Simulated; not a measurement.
**How NaScSe2 absorbs and reflects light**

Aim: the dielectric function of NaScSe2, and the optical constants that follow from it.

Method: DFT, PBEsol, plane-wave PAW, default files, scalar-relativistic, independent-particle optical response without local fields.

## 1. Starting point

The structure is trigonal, space group R-3m (No. 166). The conventional cell has a = 3.919 Å, b = 3.919 Å, c = 20.708 Å, α = 90.00°, β = 90.00°, γ = 120.00°. Se has 3 Sc at 2.72 Å and 3 Na at 2.98 Å nearest. Nearest to Sc lie 6 Se at 2.72 Å. Nearest to Na lie 6 Se at 2.98 Å. Farther neighbours and most contacts between anions are not listed.

## 2. Ground state and bands

The self-consistent density comes first; it also tells whether there is a gap, which decides the occupations and the need for a Drude term.

This step: DFT, PBEsol, plane-wave PAW, default files, scalar-relativistic, ground state.

Input file input.yaml:

```yaml
crystal:
  lattice:
    - [1.9595499654, 1.1313467, 6.90267]
    - [-1.9595499654, 1.1313467, 6.90267]
    - [0.0, -2.2626934, 6.90267]
  atoms:
    - { symbol: Se, position: [0.76042, 0.76042, 0.76042] }
    - { symbol: Se, position: [0.23958, 0.23958, 0.23958] }
    - { symbol: Sc, position: [0.5, 0.5, 0.5] }
    - { symbol: Na, position: [0.0, 0.0, 0.0] }
kpoints:
  mp_grid: { grid: [7, 7, 7] }
  band_path:
    path:
      - [[0.0, 0.0, 0.0], [0.5, 0.0, 0.0], [0.5, 0.18457544, -0.18457544]]
      - [[0.81542456, 0.5, 0.18457544], [0.5, 0.5, 0.5], [0.0, 0.0, 0.0], [0.34228772, 0.0, -0.34228772]]
      - [[0.65771228, 0.34228772, 0.0], [0.5, 0.5, 0.0], [0.65771228, 0.65771228, 0.18457544], [0.5, 0.5, 0.5]]
      - [[0.5, 0.0, 0.0], [0.81542456, 0.34228772, 0.34228772]]
    npoints: 5
scf:
  occupations: { method: fermi_dirac, width: 0.05 }
  n_extra_bands: 8
hamiltonian:
  xc: pbesol
  pseudopotentials: { kind: paw }
output:
  forces: true
  stress: true
  populations: true
  write_bands: true
```

The run is started by

```sh
> dft run input.yaml --threads 4 --pin off --max-ram 8192MiB --backend cpu --events-out ev --progress --plain --runs-dir out
```

Numbers of over 12 decimals in the logs are rounded to 6 here.

The program printed:

```text
basis.fft_grid_basis auto: the FFT boxes are laid along the combinations [[1, 0, -1], [0, 1, -1], [0, 0, 1]] of the cell's own vectors, 3.919, 3.919 and 7.264 Å long. The dense box has 27×27×50 points. Along the cell's own vectors, as sized, it would have 50×50×50, 3.43 times as many. Of the 12 symmetry operations that the crystal satisfies within crystal.symmetry.tolerance (time reversal apart; of a slab, those that [...]
scf.n_extra_bands = 8 over 26 filled bands (N_el = 52.0): the run solves 34 bands
Engine: dft, x86_64-unknown-linux-gnu
Pseudopotentials: kind: paw
Pseudopotential: Se, paw, valence charge 16, recommended cutoff 420 eV (normal), Se.paw
Pseudopotential: Sc, paw, valence charge 11, recommended cutoff 420 eV (normal), Sc.paw
Pseudopotential: Na, paw, valence charge 9, recommended cutoff 420 eV (normal), Na.paw
Functional definition: PBEsol
  exchange = pbesol_x
  correlation = pbesol_c
Crystal: 4 atoms, lattice volume = 91.816 Å³
Basis set: ecut = 420 eV, 1799 PW (Γ), FFT grids on a1−a3, a2−a3, a3, exchange–correlation on 54×54×100 points (8 copies of the dense FFT grid, shifted against one another)
Bands: 34, of which v1, the nominal top of the filled ones, is band 26 counted from 1 (25 counted from 0)
Symmetry: 12 space group operations
Space group: R-3m (ITA 166), of the structure as read, at distance tolerance 4.5e-5 Å
k-points: 44 of 343
Non-local potential: Se, projectors of the file, l = 0: 2, l = 1: 2, l = 2: 3, l = 3: 1
Non-local potential: Sc, projectors of the file, l = 0: 3, l = 1: 2, l = 2: 3, l = 3: 1
Non-local potential: Na, projectors of the file, l = 0: 3, l = 1: 2, l = 2: 1
PAW form: soft (Blöchl's): semilocal exchange-correlation on the pseudo side does not see the compensation charge
PAW frozen core: Se, regenerated for the run's functional, and the local potential with it (the file was generated under x = pbe(κ = 0.804, μ = 0.219515), c = pbe(β = 0.066725))
PAW frozen core: Sc, regenerated for the run's functional, and the local potential with it (the file was generated under x = pbe(κ = 0.804, μ = 0.219515), c = pbe(β = 0.066725))
PAW frozen core: Na, regenerated for the run's functional, and the local potential with it (the file was generated under x = pbe(κ = 0.804, μ = 0.219515), c = pbe(β = 0.066725))
PAW one-centre angular grid: Se, 590 points (default); XC on 64 Gauss nodes
PAW one-centre angular grid: Sc, 590 points (default); XC on 64 Gauss nodes
PAW one-centre angular grid: Na, 110 points (default); XC on 64 Gauss nodes
Initial density: superposition of atomic densities (neutral atoms: chi_scale 0, normalization atom), corrected by the library's trained network
Initial wavefunctions: pseudopotential atomic-orbital guess
Functional: x = pbesol(κ = 0.804, μ = 0.123457), c = pbesol(β = 0.046)
SCF iter   1: F=—  HF=-14442.024696 eV  |F-HF|=—  |Δ(HF+E_count)|=         —  Δρ=2.75e-3  dr2=6.95e-3  ethr=1.77e-3  ⟨swp⟩=5.9  Hψ=5909  notcnv=0  defer=14
preconditioner: auto → Resta (q_TF=auto, 2.482 Å⁻¹)  ε∞=4.2  [insulator: Δε(μ)=1.219 eV  Ē_g=8.679 eV  σ=0.050 eV  W_gap=1.00  n_scr=28 (ndim 8)  ℏωp=15.5 eV  f_vac=0.050  D(μ)=0.00/eV (n_scr^D=0)  ε∞_Penn≈4.2]
SCF iter   2: F=—  HF=-14442.022112 eV  |F-HF|=—  |Δ(HF+E_count)|=   2.58e-3  Δρ=1.30e-3  dr2=1.68e-3  ethr=1.34e-5  ⟨swp⟩=2.0  Hψ=3200  notcnv=0  defer=17
SCF iter   3: F=—  HF=-14442.021949 eV  |F-HF|=—  |Δ(HF+E_count)|=   1.63e-4  Δρ=4.15e-4  dr2=1.78e-4  ethr=3.23e-6  ⟨swp⟩=2.0  Hψ=2013  notcnv=0  defer=17
SCF iter   4: F=—  HF=-14442.021980 eV  |F-HF|=—  |Δ(HF+E_count)|=   3.11e-5  Δρ=1.35e-4  dr2=2.84e-5  ethr=3.43e-7  ⟨swp⟩=2.0  Hψ=1741  notcnv=0  defer=17
SCF iter   5: F=—  HF=-14442.021971 eV  |F-HF|=—  |Δ(HF+E_count)|=   8.98e-6  Δρ=4.65e-5  dr2=1.70e-6  ethr=5.46e-8  ⟨swp⟩=2.0  Hψ=1986  notcnv=0  defer=17
SCF iter   6: F=—  HF=-14442.021972 eV  |F-HF|=—  |Δ(HF+E_count)|=   1.55e-6  Δρ=1.13e-5  dr2=1.14e-7  ethr=3.26e-9  ⟨swp⟩=2.0  Hψ=1763  notcnv=0  defer=17
SCF iter   7: F=-14442.021972 eV  HF=-14442.021973 eV  |F-HF|=1.06e-8  |Δ(HF+E_count)|=   1.08e-7  Δρ=3.91e-6  dr2=1.04e-8  ethr=1.92e-10  ⟨swp⟩=7.5  Hψ=5794  notcnv=0
SCF 1 converged in 7 iterations: F = -14442.021972 eV  dr2 = 1.04e-8
  greatest PAW one-centre occupation: 1.000 electrons in one spin orbital (limit 2), on the Se atom at site 1 (counted from 0), in its partial waves of l = 2
NSCF: frozen V_eff on 49 k-points
SCF converged after 7 iterations
Free energy (F): -14442.021972 eV
Harris-Foulkes:  -14442.021973 eV  (|F-HF|=1.06e-8)
Internal energy: -14442.021972 eV  (E = F + TS)
E sigma→0 (E₀):  -14442.021972 eV
Entropy (-TS):   -0.000000 eV (-0.000 meV/atom)
Fermi energy:    7.749186 eV
--- Per-component energies (eV) ---
  E_band       = -1137.800177
  E_kinetic    = 621.526049
  E_local      = -7072.935737  (includes V_loc(G=0)·N_el)
  E_nonlocal   = -989.739775
  E_hartree    = 3198.479978
  E_xc         = -351.097946
  E_vxc        = -377.956396  (∫ρ·V_xc dr)
  E_paw        = -4919.061177  (= ΣΔE_a)
  E_vpaw       = 284.344835  (= ΣTr[D̂ρ^β])
  E_aug_tail   = -0.001225  (compensation charges beyond the density's cutoff)
  E_ewald      = -4931.392759
  E_core_change = 2.200620  (= ΣΔE_core)
  E_smearing   = -0.000000  (= −TS)
  E_closure    = -0.000000  (closes the sum)
  Σ components = -14442.021972   (vs F -14442.021972, Δ=0.00e0)
--- Forces (eV/Å), atoms counted from 1 ---
  atom   1  Se    -0.00000000     0.00000000     0.11189116
  atom   2  Se     0.00000000     0.00000000    -0.11189116
  atom   3  Sc     0.00000000     0.00000000     0.00000000
  atom   4  Na    -0.00000000     0.00000000    -0.00000000
  max |Σ_I F_I| component: 1.39e-17 eV/Å
--- Stress (GPa, compression-positive) ---
       -1.411861       0.000000      -0.000000
        0.000000      -1.411861       0.000000
       -0.000000       0.000000      -1.110523
  P = ⅓ Tr σ = -1.3114 GPa (-13.114 kbar)
--- Band table (eV; the first three rows and the last of 44) ---
  k-point 0: bands = [... 22 lower, 5.3919, 6.6969, 7.1429, 7.1429, 9.0394, 9.0394, 9.2538, 10.4496, ... 4 higher]
  k-point 1: bands = [... 22 lower, 5.4165, 6.0224, 6.7734, 6.7763, 9.0158, 9.3864, 9.4297, 10.4759, ... 4 higher]
  k-point 2: bands = [... 22 lower, 4.5544, 5.4452, 6.2498, 6.2779, 8.7969, 9.7660, 9.8482, 10.4959, ... 4 higher]
  k-point 43: bands = [... 22 lower, 5.4599, 5.9201, 6.0753, 6.6919, 8.9676, 9.3744, 9.7694, 10.3580, ... 4 higher]
--- Löwdin populations: 4 sites ---
  site symbol       q [e]
     0     Se     16.6871
     1     Se     16.6871
     2     Sc     10.1621
     3     Na      8.3422
  spilling = 0.002335 (of n_electrons = 52.000000)
```

Run time: 6.4 s. Hardware: 4 threads of Intel Xeon at 2.50GHz (Skylake/Cascade Lake), shared host; peak memory 0.5 GiB.

This step gave:

| Item | Value |
| --- | --- |
| free energy | -14442.0220 eV |
| Fermi energy | 7.749 eV |
| gap by band count | 1.235 eV |
| electrons | 52 |
| symmetry operations | 12 |
| pressure | -1.311 GPa |
| volume | 91.82 Å³ |
| gap on the path | 1.207 eV |
| least direct gap on the path | 1.896 eV |

There is a gap, 1.21 eV on the path, so no carriers' term is needed. The cell is left with a pressure of -1.3 GPa and forces up to 0.11 eV/Å, as it stands unrelaxed at this level.

The electronic bands at the labelled points (eV, zero at the Fermi level; v1 is the highest filled band, c1 the lowest empty one):

| point | v4 | v3 | v2 | v1 | c1 | c2 | c3 | c4 |
| --- | --- | --- | --- | --- | --- | --- | --- | --- |
| Γ | -2.36 | -1.05 | -0.61 | -0.61 | 1.29 | 1.29 | 1.50 | 2.70 |
| 0.60 of the way | -3.29 | -2.30 | -1.55 | -1.54 | 1.03 | 2.04 | 2.14 | 2.77 |
| L | -2.86 | -2.41 | -2.34 | -1.79 | 0.89 | 2.14 | 2.27 | 3.33 |
| 0.60 of the way | -3.25 | -2.66 | -2.40 | -2.38 | 1.55 | 2.07 | 2.15 | 2.73 |
| B1 | -3.52 | -2.82 | -2.33 | -2.20 | 1.58 | 1.96 | 2.13 | 2.98 |
| jump to B | -3.52 | -2.82 | -2.33 | -2.20 | 1.58 | 1.96 | 2.13 | 2.98 |
| 0.40 of the way | -2.63 | -2.50 | -2.19 | -1.57 | 1.43 | 1.46 | 2.28 | 2.88 |
| Z | -2.32 | -2.32 | -0.71 | -0.71 | 1.30 | 1.30 | 1.66 | 3.46 |
| 0.40 of the way | -2.33 | -2.06 | -0.67 | -0.67 | 1.30 | 1.30 | 1.65 | 3.43 |
| Γ | -2.36 | -1.05 | -0.61 | -0.61 | 1.29 | 1.29 | 1.50 | 2.70 |
| 0.40 of the way | -2.74 | -2.34 | -1.53 | -1.18 | 1.43 | 1.68 | 1.98 | 2.73 |
| X | -3.69 | -2.81 | -2.35 | -2.23 | 1.60 | 2.02 | 2.09 | 2.94 |
| jump to Q | -3.69 | -2.81 | -2.35 | -2.23 | 1.60 | 2.02 | 2.09 | 2.94 |
| 0.60 of the way | -2.51 | -2.50 | -2.19 | -2.06 | 0.94 | 2.09 | 2.20 | 3.15 |
| F | -2.29 | -2.27 | -2.10 | -1.89 | 0.60 | 2.14 | 2.27 | 3.55 |
| 0.60 of the way | -2.34 | -2.27 | -2.12 | -1.88 | 0.62 | 2.14 | 2.27 | 3.50 |
| P1 | -2.42 | -2.28 | -2.15 | -1.86 | 0.66 | 2.14 | 2.26 | 3.40 |
| 0.40 of the way | -2.68 | -2.25 | -1.66 | -1.57 | 0.86 | 1.99 | 2.10 | 2.65 |
| Z | -2.32 | -2.32 | -0.71 | -0.71 | 1.30 | 1.30 | 1.66 | 3.46 |
| jump to L | -2.86 | -2.41 | -2.34 | -1.79 | 0.89 | 2.14 | 2.27 | 3.33 |
| 0.40 of the way | -2.75 | -2.35 | -2.33 | -1.80 | 0.84 | 2.14 | 2.27 | 3.33 |
| P | -2.42 | -2.28 | -2.15 | -1.86 | 0.66 | 2.14 | 2.26 | 3.40 |

## 3. Spectrum

With the density converged, the vertical transitions are summed over the zone.

This step: DFT, PBEsol, plane-wave PAW, default files, scalar-relativistic, independent-particle optical response without local fields.

input.yaml, the sections that differ from step 2:

```yaml
kpoints:
  mp_grid: { grid: [7, 7, 7] }
scf:
  occupations: { method: fixed }
output:
  optics:
    e_range: [0, 14]
    de: 0.05
    sigma: 0.1
    nscf_kmesh: { grid: [8, 8, 8] }
    bands: { spectra_wanted_up_to: 14 }
# crystal, hamiltonian: as in step 2
```

The program printed:

```text
[...]
Crystal: 4 atoms, lattice volume = 91.816 Å³
Basis set: ecut = 420 eV, 1799 PW (Γ), FFT grids on a1−a3, a2−a3, a3
Bands: 32, of which v1, the nominal top of the filled ones, is band 26 counted from 1 (25 counted from 0)
Symmetry: 12 space group operations
[...]
k-points: 44 of 343
[...]
SCF iter   1: F=—  HF=-14442.024875 eV  |F-HF|=—  |Δ(HF+E_count)|=         —  Δρ=2.75e-3  dr2=6.99e-3  ethr=1.77e-3  ⟨swp⟩=4.0  Hψ=4838  notcnv=0  defer=91
[...]
SCF iter  10: F=-14442.021975 eV  HF=-14442.021975 eV  |F-HF|=3.64e-12  |Δ(HF+E_count)|=  4.00e-11  Δρ=7.33e-8  dr2=8.83e-12  ethr=1.00e-12  ⟨swp⟩=7.9  Hψ=4859  notcnv=0
SCF 1 converged in 10 iterations: F = -14442.021975 eV  dr2 = 8.83e-12
[...]
NSCF: frozen V_eff on 65 k-points
[...]
output.optics: what the bands over the 57 summed would add to eps1, eps2 and the energy-loss function is held between a lower and an upper bound (7 Lanczos steps). eps1, eps2 and their loss function (loss_summed_bands) are given on every row as the summed bands alone make them. Along an axis, on a row where the two bounds hold the loss function to about 1 % of the greater of itself and 0.5 % of |1/eps|, its cell (loss_completed) is given, with the completed eps1 and eps2 that it is formed of (a cell that is left empty reads nan in the table and null in the record). The two bounds hold it so along every axis on all 281 rows up to 14.000 eV. [rest of the remark cut]
SCF converged after 10 iterations
Free energy (F): -14442.021975 eV
[...]
Internal energy: -14442.021975 eV  (E = F + TS)
E sigma→0 (E₀):  -14442.021975 eV
Fermi energy:    7.142861 eV
[...]
--- Band table (eV; the first three rows and the last of 44) ---
  k-point 0: bands = [... 22 lower, 5.3919, 6.6969, 7.1429, 7.1429, 9.0394, 9.0394, 9.2538, 10.4496, ... 2 higher]
  k-point 1: bands = [... 22 lower, 5.4165, 6.0224, 6.7734, 6.7763, 9.0158, 9.3864, 9.4297, 10.4758, ... 2 higher]
  k-point 2: bands = [... 22 lower, 4.5544, 5.4451, 6.2498, 6.2779, 8.7969, 9.7660, 9.8481, 10.4959, ... 2 higher]
  k-point 43: bands = [... 22 lower, 5.4599, 5.9201, 6.0753, 6.6919, 8.9676, 9.3744, 9.7694, 10.3580, ... 2 higher]
```

Elapsed: 1.9 min, on 4 threads; peak memory 1.5 GiB.

This step gave:

```
electronic dielectric constant ε∞, mean over x, y and z (by symmetry where fewer were run)                                                          : 8.242
absorption onset, first axis (α over 10⁴ cm⁻¹, or the direct gap if that lies higher)                                                               : 1.896 eV
main peak of Im epsilon, first axis                                                                                                                 : 2.572 eV
photocurrent from vertical transitions in a film 500 nm thick on a perfect mirror (two passes), AM1.5G, no front reflection, all carriers collected : 17.04 mA/cm²
least direct gap on the mesh                                                                                                                        : 1.896 eV
bands summed                                                                                                                                        : 57
spectra valid up to                                                                                                                                 : 20.79 eV
program's estimate of the k-sum error in Im epsilon                                                                                                 : 0.08 %
electrons in the f-sum                                                                                                                              : 21.52
```

The Im ε has structure finer than the step of the table below, so its rows give means over 0.5 eV, whole bins alone (the curve runs from 0 to 14 eV). Peaks (eV: height): E ∥ x or y 2.55: 17.3, 4.25: 10.9, 7.20: 6.18; E ∥ z 2.65: 6.82, 4.30: 12.0, 5.70: 8.72, 7.20: 10.1.

Table of Im ε by photon energy; means over each step:

```csv
photon energy (eV),E ∥ x or y,E ∥ z
1.5,0.00169,2.9e-5
2.0,3.78,0.0892
2.5,13.8,4.24
3.0,6.32,5.25
3.5,5.27,4.68
4.0,9.98,8.36
4.5,9.57,9.42
5.0,7.91,7.04
5.5,6.50,7.22
6.0,4.31,6.08
6.5,3.25,6.16
7.0,4.97,8.18
7.5,4.84,6.02
8.0,4.16,2.98
8.5,4.80,2.91
9.0,3.75,2.96
9.5,3.02,2.57
10.0,2.88,3.17
10.5,2.53,2.59
11.0,2.18,2.57
11.5,1.72,2.25
12.0,1.37,1.59
12.5,0.994,0.891
13.0,0.844,0.842
13.5,0.783,0.857
```

Table of Re ε by photon energy:

| photon energy (eV) | E ∥ x or y | E ∥ z |
| --- | --- | --- |
| 0.0 | 8.84 | 7.05 |
| 0.5 | 9.01 | 7.13 |
| 1.0 | 9.62 | 7.41 |
| 1.5 | 11.2 | 7.99 |
| 2.0 | 16.7 | 9.35 |
| 2.5 | 12.5 | 12.9 |
| 3.0 | 2.71 | 7.52 |
| 3.5 | 7.73 | 8.15 |
| 4.0 | 6.07 | 9.91 |
| 4.5 | 1.52 | 2.28 |
| 5.0 | 1.82 | 3.60 |
| 5.5 | -0.788 | 3.45 |
| 6.0 | -0.593 | 1.14 |
| 6.5 | 1.37 | 1.88 |
| 7.0 | 2.22 | 1.96 |
| 7.5 | -0.139 | -3.78 |
| 8.0 | -0.00123 | -1.93 |
| 8.5 | -0.269 | -0.763 |
| 9.0 | -1.18 | -0.424 |
| 9.5 | -0.925 | -0.186 |
| 10.0 | -1.11 | -0.458 |
| 10.5 | -1.07 | -0.875 |
| 11.0 | -1.26 | -0.859 |
| 11.5 | -1.33 | -1.31 |
| 12.0 | -1.11 | -1.57 |
| 12.5 | -0.994 | -1.11 |
| 13.0 | -0.609 | -0.583 |
| 13.5 | -0.530 | -0.491 |
| 14.0 | -0.389 | -0.416 |

(Continued in part 2 of 2.)

[Logs are printed without paths, hosts, clocks, repeated set-up lines and the standing remarks that a program may print on its own settings, such as how far it seeks lower states.]

[Hosts, paths, dates, database ids (printed as entryN), source tags and the programs' standing remarks are cut or masked in the printed files.]
